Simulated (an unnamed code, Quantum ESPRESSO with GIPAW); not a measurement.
# Working through the 31P shielding tensor of AlPO4

A GIPAW calculation (PBEsol, plane-wave PAW, Quantum ESPRESSO with GIPAW in a patched development version; no macroscopic shape term) gives this shielding tensor, in ppm and Cartesian axes, for one P site of AlPO4 (atom 1; PO4, Q4(4Al); site symmetry 2):

```
    297.74        1.75      -13.58
      1.75      299.75        7.84
     14.58       -8.42      291.75
```

The cell is the P3_121 form of a database entry, atoms relaxed, static and at 0 K.

To turn shieldings into shifts, lines fitted to measured solids are used. 31P: δ = (270.5 − σ) / 1.170, zero at H3PO4 85%, fitted to 8 measured values, from BPO4, CaP2H6O9, CsH2PO4, GaPO4, Li3PO4, Na2PHO4 and NH4H2PO4, with a scatter of 1.1 ppm r.m.s. (this compound left out), on σ without the shape term. Kinds of site that fitted badly were split off after the misses were seen, so the scatter is that of the points kept.

**Task.** Find the isotropic shielding, the principal values, span and skew, and the reduced anisotropy and asymmetry, and turn them into shifts.

1. The isotropic value is a third of the trace: (297.74 + 299.75 + 291.75) / 3 = 296.4 ppm.

2. Line positions depend to first order on the symmetric part alone, (σ + σᵀ)/2. The antisymmetric part, at most 14.1 ppm here, drops out. Less the isotropic value, the symmetric part is

```
      1.33        1.75        0.50
      1.75        3.34       -0.29
      0.50       -0.29       -4.66
```

3. For this traceless matrix D, let p = tr(D²)/6 = 6.906 and q = det(D)/2 = -3.907. With φ = arccos(q / p^(3/2)) / 3 = 34.14°, the eigenvalues are 2√p cos(φ + 120°·m): 4.3, 0.4 and -4.7. So σ11 = 291.7, σ22 = 296.8 and σ33 = 300.8 ppm.

4. Span Ω = σ33 − σ11 = 9.1 ppm. Skew κ = 3(σ_iso − σ22)/Ω = -0.13.

5. In the Haeberlen order, zz is the value farthest from σ_iso (291.7), yy the nearest (296.8). The reduced anisotropy is σ_zz − σ_iso = -4.7 ppm and η = (σ_yy − σ_xx)/(σ_zz − σ_iso) = 0.84.

6. On the shift scale δ = (270.5 − σ) / 1.170: δ_iso = -22.2 ppm, δ11 = -18.1, δ22 = -22.5, δ33 = -25.9 ppm. From the shielding alone, a static powder pattern of a rigid site has its edges at δ11 and δ33 and its peak at δ22. The line's scatter, 1.1 ppm, is the least error to expect on δ_iso. The slope was fitted to isotropic values, so its use on principal values is an assumption.

Wall times in the study that this comes from, which may hold more runs than are used here (PBEsol, AlPO4, 18 atoms, k-mesh 3×3×2, cutoff 55 Ry), all on 8 MPI ranks of Arm Neoverse V1, shared host:

| program | run | wall time |
| --- | --- | --- |
| Quantum ESPRESSO | SCF | 2.2 min |
| Quantum ESPRESSO's gipaw.x | NMR shieldings | 8.1 min |

Each time is that of one step. Some steps read the files of earlier runs, which need not all be listed here.

[Banner, clock, file and message-heading lines were taken out of the pw.x and gipaw.x logs.]

[Logs are printed without paths, hosts, clocks, repeated set-up lines and the standing remarks that a program may print on its own settings, such as how far it seeks lower states.]

[Hosts, paths, dates, database ids (printed as entryN), source tags and the programs' standing remarks are cut or masked in the printed files.]

[This study's Quantum ESPRESSO runs used a patched development version (8.0dev).]
